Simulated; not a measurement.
**Bands by layer and vacuum level of the (001) face of hcp Tl (6-atom slab)**

How far below the vacuum do the levels of the (001) face of hcp Tl (6-atom slab) lie, and where along the normal do they sit? Spin–orbit coupling is left out of the bands unless a step names it.

Method: DFT, PBEsol, plane-wave PAW, default files, scalar-relativistic.

## Step 1: The starting structure

Symmetry: P6_3/mmc, No. 194, hexagonal system. Conventional cell: a = 3.456 Å, b = 3.456 Å, c = 5.525 Å, α = 90.00°, β = 90.00°, γ = 120.00°. Nearest to Tl lie 12 Tl at 3.41 to 3.46 Å.

## Step 2: The crystal that the slab is cut from

The crystal itself, as given and without relaxation, is the reference for what the surface changes.

input.yaml reads:

```yaml
crystal:
  lattice:
    - [3.456, 0.0, 0.0]
    - [-1.728, 2.9929837955, 0.0]
    - [0.0, 0.0, 5.525]
  atoms:
    - { symbol: Tl, position: [0.6666666667, 0.3333333333, 0.75] }
    - { symbol: Tl, position: [0.3333333333, 0.6666666667, 0.25] }
kpoints:
  mp_grid: { grid: [12, 12, 8] }
scf:
  occupations: { method: fermi_dirac, width: 0.05 }
  n_extra_bands: 12
hamiltonian:
  xc: pbesol
  pseudopotentials: { kind: paw }
output:
  forces: true
  stress: true
  efg: { contact_densities: true }
  dos:
    projected: true
    de: 0.05
    e_range: [-30, 12]
    nscf_kmesh: { grid: [18, 18, 10] }
```

Started as:

```bash
$ dft run input.yaml --threads 4 --pin off --max-ram 10240MiB --backend cpu --events-out ev --progress --plain --runs-dir out
```

Numbers of over 12 decimals in the logs are rounded to 6 here.

Output:

```text
scf.n_extra_bands = 12 over 13 filled bands (N_el = 26.0): the run solves 25 bands
Tl: output.efg is read without spin–orbit coupling, which moves field gradients at and beside such atoms by some per cent and up to a factor of two; PAW files take it under magnetization.noncollinear and magnetization.spin_orbit
Engine: dft, x86_64-unknown-linux-gnu
Pseudopotentials: kind: paw
Pseudopotential: Tl, paw, valence charge 13, recommended cutoff 420 eV (normal), Tl.paw
Functional definition: PBEsol
  exchange = pbesol_x
  correlation = pbesol_c
Crystal: 2 atoms, lattice volume = 57.149 Å³
Basis set: ecut = 420 eV, 1105 PW (Γ), exchange–correlation on 48×48×80 points (8 copies of the dense FFT grid, shifted against one another)
Bands: 25, of which v1, the nominal top of the filled ones, is band 13 counted from 1 (12 counted from 0)
Symmetry: 24 space group operations
Space group: P63/mmc (ITA 194), of the structure as read, at distance tolerance 3.9e-5 Å
k-points: 95 of 1152
Non-local potential: Tl, projectors of the file, l = 0: 2, l = 1: 2, l = 2: 2, l = 3: 1
PAW form: soft (Blöchl's): semilocal exchange-correlation on the pseudo side does not see the compensation charge
PAW frozen core: Tl, regenerated for the run's functional, and the local potential with it (the file was generated under x = pbe(κ = 0.804, μ = 0.219515), c = pbe(β = 0.066725))
PAW one-centre angular grid: Tl, 590 points (default); XC on 64 Gauss nodes
Initial density: superposition of atomic densities (neutral atoms: chi_scale 0, normalization atom), corrected by the library's trained network
Initial wavefunctions: pseudopotential atomic-orbital guess
Functional: x = pbesol(κ = 0.804, μ = 0.123457), c = pbesol(β = 0.046)
SCF iter   1: F=—  HF=-22591.355720 eV  |F-HF|=—  |Δ(HF+E_count)|=         —  Δρ=2.50e-3  dr2=4.07e-3  ethr=1.77e-3  ⟨swp⟩=5.9  Hψ=11870  notcnv=0  defer=116
preconditioner: auto → Kerker (q_TF=auto, 2.393 Å⁻¹)  [metal: Δε(μ)=0.043 eV  Ē_g=19.462 eV  σ=0.050 eV  W_gap=0.21  n_scr=22 (ndim 8)  ℏωp=25.0 eV  f_vac=0.000  D(μ)=0.86/eV (n_scr^D=2)]
SCF iter   2: F=—  HF=-22591.352612 eV  |F-HF|=—  |Δ(HF+E_count)|=   3.11e-3  Δρ=1.13e-3  dr2=1.02e-3  ethr=1.57e-5  ⟨swp⟩=2.9  Hψ=4543  notcnv=0  defer=311
SCF iter   3: F=—  HF=-22591.352229 eV  |F-HF|=—  |Δ(HF+E_count)|=   3.83e-4  Δρ=2.76e-4  dr2=4.46e-5  ethr=3.93e-6  ⟨swp⟩=2.1  Hψ=2944  notcnv=0  defer=311
SCF iter   4: F=—  HF=-22591.352225 eV  |F-HF|=—  |Δ(HF+E_count)|=   3.88e-6  Δρ=7.41e-5  dr2=4.16e-6  ethr=1.71e-7  ⟨swp⟩=2.0  Hψ=3077  notcnv=0  defer=311
SCF iter   5: F=—  HF=-22591.352224 eV  |F-HF|=—  |Δ(HF+E_count)|=   6.97e-7  Δρ=1.78e-5  dr2=1.90e-7  ethr=1.60e-8  ⟨swp⟩=2.0  Hψ=2983  notcnv=0  defer=311
SCF iter   6: F=-22591.352224 eV  HF=-22591.352224 eV  |F-HF|=2.89e-9  |Δ(HF+E_count)|=   1.14e-8  Δρ=6.60e-6  dr2=1.75e-8  ethr=3.85e-10  ⟨swp⟩=9.2  Hψ=10506  notcnv=0
SCF 1 converged in 6 iterations: F = -22591.352224 eV  dr2 = 1.75e-8
  greatest PAW one-centre occupation: 0.962 electrons in one spin orbital (limit 2), on the Tl atom at site 1 (counted from 0), in its partial waves of l = 2
NSCF: frozen V_eff on 222 k-points
SCF converged after 6 iterations
Free energy (F): -22591.352224 eV
Harris-Foulkes:  -22591.352224 eV  (|F-HF|=2.89e-9)
Internal energy: -22591.345296 eV  (E = F + TS)
E sigma→0 (E₀):  -22591.348760 eV
Entropy (-TS):   -0.006928 eV (-3.464 meV/atom)
Fermi energy:    10.254880 eV
--- Per-component energies (eV) ---
  E_band       = 12.620681
  E_kinetic    = 667.231467
  E_local      = -1749.898529  (includes V_loc(G=0)·N_el)
  E_nonlocal   = 638.268771
  E_hartree    = 644.382870
  E_xc         = -457.827891
  E_vxc        = -284.753089  (∫ρ·V_xc dr)
  E_paw        = -20034.768418  (= ΣΔE_a)
  E_vpaw       = -546.990619  (= ΣTr[D̂ρ^β])
  E_aug_tail   = 0.000068  (compensation charges beyond the density's cutoff)
  E_ewald      = -2298.810164
  E_core_change = 0.076530  (= ΣΔE_core)
  E_smearing   = -0.006928  (= −TS)
  E_closure    = -0.000000  (closes the sum)
  Σ components = -22591.352224   (vs F -22591.352224, Δ=0.00e0)
--- Forces (eV/Å), atoms counted from 1 ---
  atom   1  Tl     0.00000000    -0.00000000     0.00000000
  atom   2  Tl     0.00000000     0.00000000     0.00000000
  max |Σ_I F_I| component: 1.16e-18 eV/Å
--- Stress (GPa, compression-positive) ---
        0.097160       0.000000       0.000000
        0.000000       0.097160       0.000000
        0.000000       0.000000      -0.197044
  P = ⅓ Tr σ = -0.0009 GPa (-0.009 kbar)
--- PAW observables at the nuclei: V_zz in 10²¹ V/m², potentials from the cell's mean, atoms counted from 1 ---
  atom   1  Tl V_zz =    -1.393791   η = 0.0000   by run symmetry: allowed
            electrostatic potential = -17135.665513 V   contact ρ = 15264584.348480 e/Å³
  atom   2  Tl V_zz =    -1.393791   η = 0.0000   by run symmetry: allowed
            electrostatic potential = -17135.665513 V   contact ρ = 15264584.348480 e/Å³
--- Band table (eV; the first three rows and the last of 95) ---
  k-point 0: bands = [... 9 lower, -0.8101, 0.1686, 5.1284, 7.3607, 18.2058, 18.2058, 20.2877, 20.2877, ... 8 higher]
  k-point 1: bands = [... 9 lower, -0.8157, 0.2542, 4.4684, 8.1906, 18.2746, 18.2746, 19.9856, 20.2058, ... 8 higher]
  k-point 2: bands = [... 9 lower, -0.8344, 0.5174, 3.4100, 9.7577, 17.8933, 18.4758, 18.4758, 19.9666, ... 8 higher]
  k-point 94: bands = [... 9 lower, -0.7991, 6.1609, 6.1609, 9.2995, 9.2995, 10.4185, 10.4185, 17.8814, ... 8 higher]
```

Wall time 3.8 s (4 threads of Intel Xeon Platinum 8375C at 2.90GHz (Ice Lake), shared host); peak memory 0.65 GiB.

Numbers from this step:

- free energy: -22591.3522 eV
- energy at zero smearing: -22591.3488 eV
- smearing term TS: 0.006928 eV
- Fermi energy: 10.25 eV
- symmetry operations: 24
- pressure: -9.08e-4 GPa
- zero of energy: Fermi level
- share of occupied states in no projected shell: 0.0015 of the occupied states in the window
- DOS at the Fermi level: 0.7528 states/eV/cell

This run's widths, added to any smearing of the DOS itself: Gaussian 0.2 eV, Lorentzian 0.2 eV plus 0.03 an eV of depth. The intensity by binding energy, zero at the Fermi level; values in % of the maximum within 13 eV:

| binding energy (eV) | 21.2 eV | 60 eV | 150 eV | 1486.7 eV | 9251.7 eV |
| --- | --- | --- | --- | --- | --- |
| -1 | 2.14 | 0.0815 | 0.0933 | 0.0948 | 0.137 |
| 0 | 33.4 | 0.174 | 0.329 | 0.357 | 0.939 |
| 1 | 98.8 | 0.372 | 0.715 | 0.819 | 2.27 |
| 2 | 36.6 | 0.217 | 0.332 | 0.373 | 0.880 |
| 3 | 5.16 | 0.184 | 0.250 | 0.247 | 0.441 |
| 4 | 31.6 | 0.370 | 1.27 | 1.17 | 3.55 |
| 5 | 34.2 | 0.505 | 1.24 | 1.17 | 3.17 |
| 6 | 36.1 | 0.631 | 1.20 | 1.16 | 2.75 |
| 7 | 30.2 | 0.780 | 1.16 | 1.14 | 2.25 |
| 8 | 24.1 | 1.14 | 1.43 | 1.42 | 2.26 |
| 9 | 15.9 | 2.15 | 2.36 | 2.35 | 2.96 |
| 10 | 4.64 | 6.52 | 6.60 | 6.59 | 6.82 |
| 11 | - | 71.6 | 71.6 | 71.6 | 71.6 |
| 12 | - | 35.2 | 35.2 | 35.2 | 35.3 |
| 13 | - | 4.59 | 4.59 | 4.59 | 4.61 |

The spectra weight each projected shell by its atomic cross section (Dirac–Hartree–Slater) and angular factor, for linear light with the analyser at 30° from the polarisation. Broadening, on top of any smearing of the DOS itself: a Gaussian of 0.2 eV and a Lorentzian of 0.2 eV plus 0.03 times the binding energy (full widths), Fermi edge at 300 K. Curves are cut 10 eV under the photon energy, above any shell that the free atom's threshold puts out of reach, or at the lower edge of the window: 10.2 eV at 21.2 eV, 13.4 eV at 60 eV, 13.4 eV at 150 eV, 13.4 eV at 1486.7 eV and 13.4 eV at 9251.7 eV. Dipole terms alone, which is rough above 3 keV; no background, satellites or final-state effects.

Share of each shell in the spectrum's area (%), by photon energy:

| shell | 21.2 eV | 60 eV | 150 eV | 1486.7 eV | 9251.7 eV |
| --- | --- | --- | --- | --- | --- |
| Tl 6s | 20.6 | 0.1 | 2.6 | 2.3 | 8.1 |
| Tl 6p | 79.4 | 0.3 | 0.6 | 0.9 | 2.7 |
| Tl 5d | 0.0 | 99.6 | 96.8 | 96.8 | 89.2 |

Cross sections used, in Mb an electron:

| shell | 21.2 eV | 60 eV | 150 eV | 1486.7 eV | 9251.7 eV |
| --- | --- | --- | --- | --- | --- |
| Tl 6s | 0.21 | 0.017 | 0.0087 | 4.1e-4 | 1.7e-5 |
| Tl 6p | 0.60 | 0.036 | 0.0040 | 1.9e-4 | 6.4e-6 |
| Tl 5d | - | 2.0 | 0.042 | 0.0032 | 3.7e-5 |

At the Fermi level the DOS is 0.75 states/eV a cell, and on the broadened curves Tl 6p holds 73 % of the total there.

## Step 3: Layer-resolved bands, DOS and potential

System of this step: Tl. The cell holds 6 atoms: 6 Tl. Its edges and angles: a = 3.456 Å, b = 3.456 Å, c = 29.812 Å, α = 90.0°, β = 90.0°, γ = 120.0°. It derives from Tl. How the cell was made: stoichiometric; both faces alike. Regions: L1, 1 atom (1 Tl); L2, 1 atom (1 Tl); L3, 1 atom (1 Tl); rest, 3 atoms (3 Tl). Vacuum lies along c.

This is the main run. States are solved along the surface zone's path and weighed by where they lie along the normal, since photoemission sees the top layers.

input.yaml reads:

```yaml
crystal:
  lattice:
    - [3.456, 0.0, 0.0]
    - [-1.728, 2.9929837955, 0.0]
    - [0.0, 0.0, 29.8125]
  atoms:
    - { symbol: Tl, position: [0.3333333333, 0.6666666667, 0.730416496] }
    - { symbol: Tl, position: [0.6666666667, 0.3333333333, 0.6376499573] }
    - { symbol: Tl, position: [0.3333333333, 0.6666666667, 0.546331237] }
    - { symbol: Tl, position: [0.6666666667, 0.3333333333, 0.453668763] }
    - { symbol: Tl, position: [0.3333333333, 0.6666666667, 0.3623500427] }
    - { symbol: Tl, position: [0.6666666667, 0.3333333333, 0.269583504] }
kpoints:
  mp_grid: { grid: [12, 12, 1] }
scf:
  occupations: { method: fermi_dirac, width: 0.05 }
  n_extra_bands: 11
hamiltonian:
  xc: pbesol
  pseudopotentials: { kind: paw }
output:
  forces: true
  write_potential: true
  volumetric_format: []
  efg: { contact_densities: true }
  dos:
    projected: true
    de: 0.05
    e_range: [-30, 12]
    method: { smearing: { sigma: 0.15, scheme: gaussian } }
  eigenstates:
    kpoints:
      - [0.33333333, 0.33333333, 0.0]
      - [0.31666667, 0.31666667, 0.0]
      - [0.3, 0.3, 0.0]
      - [0.28333333, 0.28333333, 0.0]
      - [0.26666667, 0.26666667, 0.0]
      - [0.25, 0.25, 0.0]
      # [... 40 more points ...]
      - [0.36666667, 0.26666667, 0.0]
      - [0.35, 0.3, 0.0]
    e_range: [-8.0, 4.0]
    unfold:
      supercell_matrix: [[1, 0, 0], [0, 1, 0], [0, 0, 1]]
      layers:
        axis: 3
        edges: [0.135412, 0.315967, 0.453616, 0.546384, 0.684033, 0.864588]
```

Output:

```text
[...]
Crystal: 6 atoms, lattice volume = 308.373 Å³
Basis set: ecut = 420 eV, 5961 PW (Γ), exchange–correlation on 48×48×400 points (8 copies of the dense FFT grid, shifted against one another)
Bands: 50, of which v1, the nominal top of the filled ones, is band 39 counted from 1 (38 counted from 0)
Symmetry: 12 space group operations
[...]
k-points: 19 of 144
[...]
SCF iter   1: F=—  HF=-67773.594025 eV  |F-HF|=—  |Δ(HF+E_count)|=         —  Δρ=2.04e-3  dr2=2.42e-2  ethr=1.77e-3  ⟨swp⟩=6.9  Hψ=4057  notcnv=0  defer=13
[...]
SCF iter   7: F=-67773.586283 eV  HF=-67773.586283 eV  |F-HF|=1.83e-8  |Δ(HF+E_count)|=   7.18e-8  Δρ=2.51e-6  dr2=3.78e-8  ethr=1.28e-10  ⟨swp⟩=15.8  Hψ=7550  notcnv=0
SCF 1 converged in 7 iterations: F = -67773.586283 eV  dr2 = 3.78e-8
[...]
NSCF: frozen V_eff on 48 k-points
WARN: The output density's exchange-correlation potential varies sharply where the density is thin. Do not read a vacuum level from v_tot or v_xc, or from such a field of the output density. On a cell that repeats whose density bears no net charge and no dipole along the vacuum's axis use v_es (v_loc + v_h of the components); under efield.dipole_correction with no amplitude use v_es + v_field, which holds any externa [...]
SCF converged after 7 iterations
Free energy (F): -67773.586283 eV
[...]
Internal energy: -67773.561668 eV  (E = F + TS)
E sigma→0 (E₀):  -67773.573976 eV
Entropy (-TS):   -0.024614 eV (-4.102 meV/atom)
Fermi energy:    4.065156 eV
[...]
--- Forces (eV/Å), atoms counted from 1 ---
  atom   1  Tl    -0.00000000    -0.00000000    -0.00515058
  atom   2  Tl    -0.00000000    -0.00000000    -0.00319954
  atom   3  Tl    -0.00000000     0.00000000     0.00452950
  atom   4  Tl     0.00000000    -0.00000000    -0.00452950
  atom   5  Tl     0.00000000     0.00000000     0.00319954
  atom   6  Tl     0.00000000     0.00000000     0.00515058
  max |Σ_I F_I| component: 2.31e-18 eV/Å
[...]
atom   1  Tl V_zz =   +13.012728   η = 0.0000   by run symmetry: allowed
            electrostatic potential = -17127.066349 V   contact ρ = 15264614.889713 e/Å³
  atom   2  Tl V_zz =    -4.399666   η = 0.0000   by run symmetry: allowed
            electrostatic potential = -17127.149253 V   contact ρ = 15264551.703094 e/Å³
  atom   3  Tl V_zz =    -3.206503   η = 0.0000   by run symmetry: allowed
            electrostatic potential = -17127.188801 V   contact ρ = 15264583.550040 e/Å³
  atom   4  Tl V_zz =    -3.206503   η = 0.0000   by run symmetry: allowed
            electrostatic potential = -17127.188801 V   contact ρ = 15264583.550040 e/Å³
  atom   5  Tl V_zz =    -4.399666   η = 0.0000   by run symmetry: allowed
            electrostatic potential = -17127.149253 V   contact ρ = 15264551.703094 e/Å³
  atom   6  Tl V_zz =   +13.012728   η = 0.0000   by run symmetry: allowed
            electrostatic potential = -17127.066349 V   contact ρ = 15264614.889713 e/Å³
--- Band table (eV; the first three rows and the last of 19) ---
  k-point 0: bands = [... 35 lower, -1.6012, 1.6902, 3.1183, 4.9558, 6.6867, 7.4854, 8.2602, 8.5218, ... 7 higher]
  k-point 1: bands = [... 35 lower, -1.5034, 1.8512, 3.2498, 5.0623, 6.7820, 7.5971, 8.3620, 8.6235, ... 7 higher]
  k-point 2: bands = [... 35 lower, -1.2084, 2.3191, 3.6276, 5.3447, 7.0025, 7.9006, 8.2547, 8.5663, ... 7 higher]
  k-point 18: bands = [... 35 lower, -0.0446, 2.8327, 3.2403, 3.3865, 3.3865, 3.9144, 4.1880, 4.1880, ... 7 higher]
```

Run time: 9.9 s. Hardware: 4 threads; peak memory 1.1 GiB; 37 s of CPU time.

Numbers from this step:

```
free energy                                    : -67773.5863 eV
energy at zero smearing                        : -67773.5740 eV
smearing term TS                               : 0.02461 eV
Fermi energy                                   : 4.065 eV
symmetry operations                            : 12
share of occupied states in no projected shell : 0.0016 of the occupied states in the window
DOS at the Fermi level                         : 3.177 states/eV/cell
work function, upper face                      : 3.739 eV
work function, lower face                      : 3.739 eV
```

A(k,E), total over k along the path and E. Zero: Fermi level.

Ten even steps from '_' (0.05 eV⁻¹) to '@' (4.96 eV⁻¹), each cell a mean:
```
::--======::**--__....::::::::....--==--....::....----==--::
::--++**==++++..__________________..--::--::__....--++--::::
====++==--##--::..______________..::------::::::....====--==
++====--**==::....::::......::::....--------..______..******
++++::--##==..________......________..------::____..::==++==
##++==##++==::::__________________..::==--::..::::::..::**##
++++%%##==::....::..__________..::....==--::::......::----++
%%@@##--..__....__..::::::::::..__..::..==--::--------==**%%
==--::________....______....____..::____::============****==
..______________....__________..::________--========++--....
__________________..::::::::::..__________..==++++==::______
________________________..__________________......__________
____________________________________________________________
::::--::..______________________________......______....::::
@@%%==--::::..________________________::::--==----==**##@@@@
##++--::::..::..__________________..::..::::++######******##
..----::..::....::..__________..::::..::..::--==========--..
__..--::::..::..__..::::::::::......::..::::--======--..____
____::--::::..::..______________..::..::::----....__________
______----::::....::::......::::....::::::--..______________
______..--::::::..__..........__..::..::--::________________
________..--::....::..______....::..::::::__________________
```
Columns: k along the path (Å⁻¹) from 0 to 2.87; rows upwards: E (eV) from -7.7 to 2.76.

A(k,E), top over k along the path and E. Zero: Fermi level.

Ten even steps from '0' (0.01 eV⁻¹) to '9' (0.95 eV⁻¹), each cell a mean:
```
134432621123332213531131234521
135646410000000001333311124321
446437322100000112343221112434
654364212332223322344310001476
552364100012221000134310001355
754743221000000002344211111268
668521113210000132124221123335
664200110233233210112423333466
221000011001110001001343345532
000000001100000110000245544200
000000000011111100000034331000
000000000000000000000001100000
000000000000000000000000000000
222110000000000000000000001122
974211000000000000011233345789
554321100000000000112256776655
123322111000000011022344443311
002331210111111101213333221000
001233122000000012122320000000
000122311221112211223200000000
000023231111221113232100000000
000002222210001222221000000000
```
Columns: k along the path (Å⁻¹) from 0 to 2.87; rows upwards: E (eV) from -7.7 to 2.76.

A(k,E), middle over k along the path and E. Zero: Fermi level.

Ten even steps from '0' (0.01 eV⁻¹) to '9' (0.83 eV⁻¹), each cell a mean:
```
333341640011111004322010132333
235645610000000002412101134222
445427211000000001432222224324
544243101111111111232310001766
452252100000100000113320012553
543665210000000001232223332255
546853101000000011153121112225
899410210111111101224213333468
542100021000000012103433333675
110000001200000120000443345411
000000000122222100000156652000
000000000000100000000011110000
000000000000000000000000000000
224320000000000000001210001122
984223100000000000023342345799
853211220000000001212247887668
243211122100000122111234434431
013321111222222211111234443100
002321111000100011112232110000
000322101211111210123310000000
000132210011111001132200000000
000022221100000111223000000000
```
Columns: k along the path (Å⁻¹) from 0 to 2.87; rows upwards: E (eV) from -7.7 to 2.76.

Peaks of A(k,E) at the labelled points: for each region the eleven nearest the zero at most, each over 6 % of that point's highest, and the highest may be left out; weight and spread sum the levels within three half widths or 0.3 eV, so near peaks share levels. Peaks of the spectral function, the first 40 of 63 rows:

| point | weight on | E (eV) | A (1/eV) | weight near the peak | rms spread of levels (eV) |
| --- | --- | --- | --- | --- | --- |
| K | total | -4.34 | 6.151 | 6 | 0.177 |
| K | total | -1.18 | 2.539 | 4 | 0.227 |
| K | total | -0.72 | 4.978 | 5 | 0.347 |
| K | total | 0.1 | 4.422 | 4 | 0.289 |
| K | total | 0.64 | 2.683 | 5 | 0.487 |
| K | total | 1.22 | 3.99 | 4 | 0.336 |
| K | total | 2.44 | 1.953 | 1 | 0 |
| K | top | -4.16 | 1.116 | 0.987 | 0.154 |
| K | top | -0.72 | 0.692 | 0.715 | 0.339 |
| K | top | 0.1 | 0.97 | 0.959 | 0.3 |
| K | top | 0.64 | 0.632 | 1.081 | 0.473 |
| K | top | 1.22 | 0.761 | 0.829 | 0.353 |
| K | top | 2.44 | 0.202 | 0.082 | 0 |
| K | middle | -4.52 | 1.025 | 0.999 | 0.207 |
| K | middle | -4.14 | 0.845 | 0.999 | 0.207 |
| K | middle | -1.22 | 0.57 | 0.77 | 0.262 |
| K | middle | -0.68 | 0.895 | 0.991 | 0.383 |
| K | middle | -0.14 | 0.58 | 0.831 | 0.331 |
| K | middle | 0.66 | 0.346 | 0.653 | 0.456 |
| K | middle | 1.22 | 0.714 | 0.618 | 0.294 |
| K | middle | 2.44 | 0.426 | 0.234 | 0 |
| Γ | total | -6.86 | 1.638 | 1 | 0 |
| Γ | total | -5.66 | 1.644 | 1 | 0 |
| Γ | total | -2.38 | 1.64 | 1 | 0 |
| Γ | total | -0.94 | 1.652 | 1 | 0 |
| Γ | total | 0.9 | 1.646 | 1 | 0 |
| Γ | total | 2.62 | 1.715 | 1 | 0 |
| Γ | top | -6.88 | 0.331 | 0.204 | 0 |
| Γ | top | -5.66 | 0.194 | 0.115 | 0 |
| Γ | top | -2.38 | 0.257 | 0.154 | 0 |
| Γ | top | -0.94 | 0.439 | 0.268 | 0 |
| Γ | top | 0.9 | 0.453 | 0.277 | 0 |
| Γ | top | 2.62 | 0.447 | 0.267 | 0 |
| Γ | middle | -6.86 | 0.254 | 0.154 | 0 |
| Γ | middle | -5.66 | 0.318 | 0.195 | 0 |
| Γ | middle | -2.38 | 0.289 | 0.178 | 0 |
| Γ | middle | -0.94 | 0.177 | 0.106 | 0 |
| Γ | middle | 0.9 | 0.195 | 0.119 | 0 |
| Γ | middle | 2.62 | 0.176 | 0.107 | 0 |
| M | total | -5.44 | 2.596 | 3 | 0.322 |

[end of part 1 of 2]

[Logs are printed without paths, hosts, clocks, repeated set-up lines and the standing remarks that a program may print on its own settings, such as how far it seeks lower states.]

[Hosts, paths, dates, database ids (printed as entryN), source tags and the programs' standing remarks are cut or masked in the printed files.]

[Maps of the electrostatic potential energy from the program leave out the sawtooth potential of an applied field or a dipole correction, so their vacuum need not be flat; work functions include it.]
